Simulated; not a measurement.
# Kohn anomalies in ZnNi (Pm-3m)

Does ZnNi (Pm-3m) have a Kohn anomaly or a soft branch that a wide smearing hides? The first relaxation steps of the session are not shown, so no cell shown is the starting entry, unless a step says so.

Method: DFT PBEsol, scalar-relativistic, plane waves, PAW; PAW set soft_1.

## 1. The cell after earlier relaxation steps

It takes space group Pm-3m (No. 221, cubic). Conventional cell: a = 2.841 Å, b = 2.841 Å, c = 2.841 Å, α = 90.00°, β = 90.00°, γ = 90.00°. Nearest to Zn lie 8 Ni at 2.46 Å. Nearest to Ni lie 8 Zn at 2.46 Å. Farther neighbours are not listed.

## 2. Relaxation

The structure is brought to rest under this functional. Earlier relaxation steps are not shown.

Contents of input.yaml:

```yaml
crystal:
  lattice:
    - [2.8413756764, 0.0, 0.0]
    - [0.0, 2.8413756764, 0.0]
    - [0.0, 0.0, 2.8413756764]
  atoms:
    - { symbol: Zn, position: [0.5, 0.5, 0.5] }
    - { symbol: Ni, position: [0.0, 0.0, 0.0] }
kpoints:
  mp_grid: { grid: [10, 10, 10] }
hamiltonian:
  xc: pbesol
  pseudopotentials: { kind: paw, paw: { folder: soft_1 }, xc_functional: pbe }
scf:
  occupations: { method: gaussian, width: 0.1 }
output:
  forces: true
  stress: true
  eigenvalues: true
  write_density: true
  write_potential: true
  elf: true
  volumetric_format: npy
relax:
  adjacent_minimum: "off"
  f_tol: 0.005
  max_steps: 80
  cell: { stress_tol: 0.05 }
```

Started as:

```
dft run input.yaml --threads 4 --pin off --max-ram 12288MiB --backend cpu --events-out ev --progress --plain --runs-dir out
```

Numbers of over 12 decimals in the logs are rounded to 6 here.

The program printed:

```text
[the first part of the log is left out]
  E_xc         = -191.673119
  E_vxc        = -199.022275  (∫ρ·V_xc dr)
  E_paw        = -3482.185645  (= ΣΔE_a)
  E_vpaw       = -1017.357268  (= ΣTr[D̂ρ^β])
  E_aug_tail   = 0.000481  (compensation charges beyond the density's cutoff)
  E_ewald      = -4242.847997
  E_core_change = 0.994645  (= ΣΔE_core)
  E_smearing   = -0.004947  (= −TS)
  E_closure    = 0.000000  (closes the sum)
  Σ components = -9086.416632   (vs F -9086.416632, Δ=0.00e0)
--- Forces (eV/Å), atoms counted from 1 ---
  atom   1  Zn     0.00000000    -0.00000000     0.00000000
  atom   2  Ni     0.00000000     0.00000000     0.00000000
  max |Σ_I F_I| component: 8.81e-30 eV/Å
--- Stress (GPa, compression-positive) ---
       -0.034284      -0.000000       0.000000
       -0.000000      -0.034284       0.000000
        0.000000       0.000000      -0.034284
  P = ⅓ Tr σ = -0.0343 GPa (-0.343 kbar)
--- Band table (eV; the first three rows and the last of 56) ---
  k-point 0: bands = ["-86.9427", "-47.4938", "-47.4938", "-47.4938", "5.2109", "8.0204", "8.0204", "8.9082", "8.9082", "8.9082", "13.4496", "13.4496", "14.7824", "14.7824", "14.7824", "23.0769", "23.0769", "23.0769", "28.6833"]
  k-point 1: bands = ["-86.9425", "-47.4964", "-47.4936", "-47.4936", "5.4078", "8.0475", "8.0680", "8.8888", "8.8888", "8.9179", "13.4344", "13.4601", "14.6852", "14.6852", "14.7729", "21.6013", "23.4065", "23.4065", "28.7586"]
  k-point 2: bands = ["-86.9420", "-47.5034", "-47.4930", "-47.4930", "5.9822", "8.1195", "8.2044", "8.8384", "8.8384", "8.9436", "13.3936", "13.4327", "14.4502", "14.4502", "14.7478", "19.1092", "24.3356", "24.3356", "28.9890"]
  k-point 55: bands = ["-86.9372", "-47.5160", "-47.5160", "-47.5160", "8.1949", "8.1949", "8.1949", "9.2848", "9.2848", "12.3017", "12.3017", "12.3017", "15.1293", "15.1293", "20.7977", "21.2377", "21.2377", "21.2377", "21.8624"]
--- Relaxed structure (2 steps of the walk, 2 accepted, 1 SCFs on fresh bases) ---
  F+E_penalty+E_count = -9086.41663246 eV   max|allowed force component| = 4.010e-30 eV/Å   (the final SCF, on the basis selected at the relaxed cell)
  cell:  # Å, volume = 22.9343 Å³
    - [2.841158, 0, 0.0]
    - [0, 2.841158, 0.0]
    - [0.0, 0.0, 2.841158]
  atoms:
    - { symbol: Zn, position: [0.5, 0.5, 0.5] }
    - { symbol: Ni, position: [0.0, 0, 0] }
```

The job ended after 2.1 s (4 threads of Arm Neoverse V1, shared host; peak memory 0.33 GiB).

This run has no spin polarisation, although Ni can carry a moment.

Little changed from the start: no atom moved by 0.005 Å and no cell edge by 0.1 %.

This step gave:

```
pressure          : -0.03428 GPa
volume per atom   : 11.47 Å³/atom
metallic on mesh  : yes
gap on the k-mesh : 0 eV
```

Electrostatic potential energy in the ac plane at fractional y = 0.500, with atoms of Zn within 0.2 Å of it. With pseudopotentials it is smooth inside the atoms' cores, unlike the true potential.

Ten even steps from '0' (-56 eV) to '9' (17 eV):
```
999999999999999
999999999999999
999998877889999
999986544568999
999864322346899
999853100135899
999742000024799
999742000024799
999853100135899
999864322346899
999986544568999
999998877889999
999999999999999
999999999999999
999999999999999
```
Columns run along a (2.8 Å; values clipped at the 3rd and 97th percentile), rows up along c (2.8 Å). Atoms in or near the plane, at fractional coordinates: Zn at (0.50, 0.50).

ELF in the ac plane at fractional y = 0.500, with atoms of Zn within 0.2 Å of it. It is the smooth field of the valence electrons, not physical close to the nuclei.

Values, 15 rows by 15 columns:
```
0.29 0.29 0.30 0.31 0.31 0.29 0.26 0.25 0.25 0.26 0.29 0.31 0.31 0.30 0.29
0.30 0.30 0.31 0.30 0.27 0.23 0.20 0.19 0.19 0.20 0.23 0.27 0.30 0.31 0.30
0.31 0.31 0.30 0.26 0.21 0.19 0.18 0.17 0.17 0.18 0.19 0.21 0.26 0.30 0.31
0.31 0.31 0.27 0.21 0.19 0.16 0.12 0.09 0.09 0.12 0.16 0.19 0.21 0.27 0.31
0.31 0.29 0.23 0.19 0.16 0.10 0.04 0.02 0.02 0.04 0.10 0.16 0.19 0.23 0.29
0.30 0.26 0.20 0.18 0.12 0.04 0.01 0.00 0.00 0.01 0.04 0.12 0.18 0.20 0.26
0.29 0.25 0.19 0.17 0.09 0.02 0.00 0.00 0.00 0.00 0.02 0.09 0.17 0.19 0.25
0.29 0.25 0.19 0.17 0.09 0.02 0.00 0.00 0.00 0.00 0.02 0.09 0.17 0.19 0.25
0.30 0.26 0.20 0.18 0.12 0.04 0.01 0.00 0.00 0.01 0.04 0.12 0.18 0.20 0.26
0.31 0.29 0.23 0.19 0.16 0.10 0.04 0.02 0.02 0.04 0.10 0.16 0.19 0.23 0.29
0.31 0.31 0.27 0.21 0.19 0.16 0.12 0.09 0.09 0.12 0.16 0.19 0.21 0.27 0.31
0.31 0.31 0.30 0.26 0.21 0.19 0.18 0.17 0.17 0.18 0.19 0.21 0.26 0.30 0.31
0.30 0.30 0.31 0.30 0.27 0.23 0.20 0.19 0.19 0.20 0.23 0.27 0.30 0.31 0.30
0.29 0.29 0.30 0.31 0.31 0.29 0.26 0.25 0.25 0.26 0.29 0.31 0.31 0.30 0.29
0.29 0.29 0.30 0.31 0.31 0.31 0.30 0.29 0.29 0.30 0.31 0.31 0.31 0.30 0.29
```
Columns run along a (2.8 Å), rows up along c (2.8 Å). Atoms in or near the plane, at fractional coordinates: Zn at (0.50, 0.50).

Valence density in the ac plane at fractional y = 0.500, with atoms of Zn within 0.2 Å of it. It is the smooth field of the valence electrons, not physical close to the nuclei.

Ten steps, logarithmic in the rise over the least value, from '_' (0 e/Å³) to '@' (34 e/Å³):
```
______________________________
______________________________
____________........__________
________....::::::::....______
________..::==++++==::..______
______..::==**%%%%**==::..____
______..::++%%@@@@%%++::..____
______..::++%%@@@@%%++::..____
______..::==**%%%%**==::..____
________..::==++++==::..______
________....::::::::....______
____________........__________
______________________________
______________________________
______________________________
```
Columns run along a (2.8 Å), rows up along c (2.8 Å). Atoms in or near the plane, at fractional coordinates: Zn at (0.50, 0.50).

The largest force is now zero by symmetry and the largest stress component 0.034 GPa, small enough for phonons.

## 3. Phonons along a line: Fermi–Dirac smearing of 0.1 eV

Each wavevector is solved by itself, so no interpolation smooths a dip of the branch.

Contents of input.yaml:

```yaml
crystal:
  lattice:
    - [2.8411582147, 0.0, 0.0]
    - [0.0, 2.8411582147, 0.0]
    - [0.0, 0.0, 2.8411582147]
  atoms:
    - { symbol: Zn, position: [0.5, 0.5, 0.5] }
    - { symbol: Ni, position: [0.0, 0.0, 0.0] }
kpoints:
  mp_grid: { grid: [20, 20, 20] }
hamiltonian:
  xc: pbesol
  pseudopotentials: { kind: paw, paw: { folder: soft_1 }, xc_functional: pbe }
scf:
  occupations: { method: fermi_dirac, width: 0.1 }
output:
  eigenvalues: true
phonons:
  method: dfpt
  qpoints: [[0, 0, 0], [0.0, 0.25, 0.0], [0.0, 0.5, 0.0]]
```

The program printed:

```text
[...]
Crystal: 2 atoms, lattice volume = 22.934 Å³
Basis set: ecut = 420 eV, 461 PW (Γ), exchange–correlation on 40×40×40 points (8 copies of the dense FFT grid, shifted against one another)
Bands: 19, of which v1, the nominal top of the filled ones, is band 15 counted from 1 (14 counted from 0)
Symmetry: 48 space group operations
k-points: 286 of 8000
[...]
SCF iter   1: F=—  HF=-9086.957868 eV  |F-HF|=—  |Δ(HF+E_count)|=         —  Δρ=1.19e-1  dr2=3.10e0  ethr=3.10e-3  ⟨swp⟩=5.2  Hψ=27500  notcnv=0
[...]
SCF iter  10: F=-9086.424685 eV  HF=-9086.424685 eV  |F-HF|=1.82e-12  |Δ(HF+E_count)|=  3.46e-11  Δρ=5.90e-8  dr2=5.17e-13  ethr=1.00e-12  ⟨swp⟩=5.2  Hψ=28062  notcnv=0
SCF 1 converged in 10 iterations: F = -9086.424685 eV  dr2 = 5.17e-13
[...]
NSCF: frozen V_eff on 286 k-points
WARN: eigensolver did not converge (k=65): 1 band(s) unlocked after 20 sweeps at ethr=1.14e-12 eV (storage-precision floor; scheduled 1.00e-12 eV) (lowest unlocked band 18, counted from 0; max residual 7.40e-6 eV among the unlocked bands, 7.40e-6 eV over every band; other slots of this pass that fall short are told together in one closing line; warning suppressed until the next SCF loop or pass starts)
WARN: eigensolver did not converge in 2 slots of this pass, the one above among them; of largest residual over every band (k=167): 1 band(s) unlocked (lowest unlocked band 18, counted from 0; max residual 1.27e-4 eV among the unlocked bands, 1.27e-4 eV over every band); of lowest unlocked band (k=65): band 18
[...]
DFPT response loops at q = (0, 0, 0) (fractional): preconditioner auto → Kerker (q_TF=auto, 2.853 Å⁻¹) (partly filled bands, converged f_vac=0.000); β = 1.00, the filter's whole step (`scf.mixing.beta` (0.50) is not read by the response loops under this deck's `scf.mixing.preconditioner`; to damp them name `kerker` or `kerker_dos`, under which they read `scf.mixing.beta`, and type it under 1.00, their step now; both keys bind the ground state too); Broyden in place of MSR1
[...]
SCF converged after 10 iterations
Free energy (F): -9086.424685 eV
[...]
Internal energy: -9086.389660 eV  (E = F + TS)
E sigma→0 (E₀):  -9086.407173 eV
Entropy (-TS):   -0.035025 eV (-17.513 meV/atom)
Fermi energy:    15.740171 eV
[...]
--- Band table (eV; the first three rows and the last of 286) ---
  k-point 0: bands = [... 11 lower, 13.4460, 14.7766, 14.7766, 14.7766, 23.0766, 23.0766, 23.0766, 28.6825]
  k-point 1: bands = [... 11 lower, 13.4494, 14.7513, 14.7513, 14.7741, 22.6341, 23.1601, 23.1601, 28.7013]
  k-point 2: bands = [... 11 lower, 13.4565, 14.6795, 14.6795, 14.7671, 21.6008, 23.4061, 23.4061, 28.7580]
  k-point 285: bands = [... 11 lower, 12.2981, 15.1249, 15.1249, 20.7982, 21.2369, 21.2369, 21.2369, 21.8605]
--- Phonons (Γ-DFPT): 2 representative perturbations + reference (Σ response iterations 6) ---
  ASR residual: 8.956e-5 → 0.000e0 eV/Å²; symmetrization residual: 9.800e-7 eV/Å²
  ASR residual per site (eV/Å²): 1.10e-5 8.96e-5
  Γ frequencies (cm⁻¹): 0.00 0.00 0.00 251.91 251.91 251.91
  non-analytic LO–TO correction: not included (Born effective charges unavailable; polar crystals: no LO–TO splitting at Γ)
--- Phonons (arbitrary-q DFPT): 3 explicit q-points ---
  q = [0, 0, 0] (of the zone-centre solve; hermiticity 2.72e-7, symmetrization 4.04e-13): 0.00 0.00 0.00 251.91 251.91 251.91
  q = [0, 0.25, 0] (4 solved perturbations in 7480 linear systems a pass and spin channel, the states on 2420 of 8000 k-point pairs; hermiticity 1.04e-6, symmetrization 2.28e-12): 103.90 103.90 124.47 234.26 234.26 242.19
[...]
sum rule: each row above includes the acoustic sum rule's correction from the zone centre's row sums; it moved no ω² by more than (0.64 cm⁻¹)²
```

The job ended after 2.8 min (4 threads; peak memory 3.2 GiB).

Each wavevector solved by linear response. Table of frequency by |q| along the line:

```csv
|q| along the line (Å⁻¹),mode 1 = mode 2 (cm⁻¹),mode 3 (cm⁻¹),mode 4 (cm⁻¹),mode 5 (cm⁻¹),mode 6 (cm⁻¹)
0.000,0,0,252,252,252
0.553,104,124,234,234,242
1.106,179,190,190,203,217
```

## 4. Phonons along a line: Fermi–Dirac smearing of 0.25 eV

Each wavevector is solved by itself, so no interpolation smooths a dip of the branch.

input.yaml, as its differences from that of step 3:

```diff
@@ -14,3 +14,3 @@
 scf:
-  occupations: { method: fermi_dirac, width: 0.1 }
+  occupations: { method: fermi_dirac, width: 0.25 }
 output:
```

Wider smearing eases the sum over k-points of a metal but moves the result away from its zero-temperature value.

The program printed:

```text
band count auto-derived: 20 (N_el = 30.0; filled up to band 15; 19 by the electrons, moments and atoms)
[...]
Crystal: 2 atoms, lattice volume = 22.934 Å³
Basis set: ecut = 420 eV, 461 PW (Γ), exchange–correlation on 40×40×40 points (8 copies of the dense FFT grid, shifted against one another)
Bands: 20, of which v1, the nominal top of the filled ones, is band 15 counted from 1 (14 counted from 0)
Symmetry: 48 space group operations
k-points: 286 of 8000
[...]
SCF iter   1: F=—  HF=-9087.027053 eV  |F-HF|=—  |Δ(HF+E_count)|=         —  Δρ=1.17e-1  dr2=2.97e0  ethr=3.10e-3  ⟨swp⟩=4.9  Hψ=27669  notcnv=0
[...]
SCF iter  10: F=-9086.511478 eV  HF=-9086.511478 eV  |F-HF|=1.82e-12  |Δ(HF+E_count)|=  4.00e-11  Δρ=7.32e-8  dr2=6.91e-13  ethr=1.00e-12  ⟨swp⟩=4.6  Hψ=30161  notcnv=0
SCF 1 converged in 10 iterations: F = -9086.511478 eV  dr2 = 6.91e-13
[...]
SCF converged after 10 iterations
Free energy (F): -9086.511478 eV
[...]
Internal energy: -9086.295871 eV  (E = F + TS)
E sigma→0 (E₀):  -9086.403674 eV
Entropy (-TS):   -0.215608 eV (-107.804 meV/atom)
Fermi energy:    15.740448 eV
[...]
--- Band table (eV; the first three rows and the last of 286) ---
  k-point 0: bands = [... 11 lower, 13.4219, 14.7450, 14.7450, 14.7450, 23.0762, 23.0762, 23.0762, 28.6780, ... 1 higher]
  k-point 1: bands = [... 11 lower, 13.4254, 14.7198, 14.7198, 14.7426, 22.6331, 23.1595, 23.1595, 28.6969, ... 1 higher]
  k-point 2: bands = [... 11 lower, 13.4328, 14.6483, 14.6483, 14.7355, 21.5987, 23.4053, 23.4053, 28.7537, ... 1 higher]
  k-point 285: bands = [... 11 lower, 12.2780, 15.0941, 15.0941, 20.8042, 21.2336, 21.2336, 21.2336, 21.8504, ... 1 higher]
[...]
ASR residual: 6.737e-5 → 0.000e0 eV/Å²; symmetrization residual: 3.698e-6 eV/Å²
  ASR residual per site (eV/Å²): 2.30e-5 6.74e-5
  Γ frequencies (cm⁻¹): 0.00 0.00 0.00 252.43 252.43 252.43
[...]
--- Phonons (arbitrary-q DFPT): 3 explicit q-points ---
[...]
```

Elapsed: 2.8 min, on 4 threads; peak memory 3.3 GiB.

Each wavevector solved by linear response. Table of frequency by |q| along the line:

```
|q| along the line (Å⁻¹)  mode 1 = mode 2 (cm⁻¹)  mode 3 (cm⁻¹)  mode 4 (cm⁻¹)  mode 5 (cm⁻¹)  mode 6 (cm⁻¹)
                   0.000                       0              0            252            252            252
                   0.553                     104            124            235            235            242
                   1.106                     179            189            189            201            216
```

Against step 3 (now smearing width 0.25 eV), the free energy moves by -43.4 meV an atom.

(Continued in part 2 of 2.)

[Logs are printed without paths, hosts, clocks, repeated set-up lines and the standing remarks that a program may print on its own settings, such as how far it seeks lower states.]

[Hosts, paths, dates, database ids (printed as entryN), source tags and the programs' standing remarks are cut or masked in the printed files.]
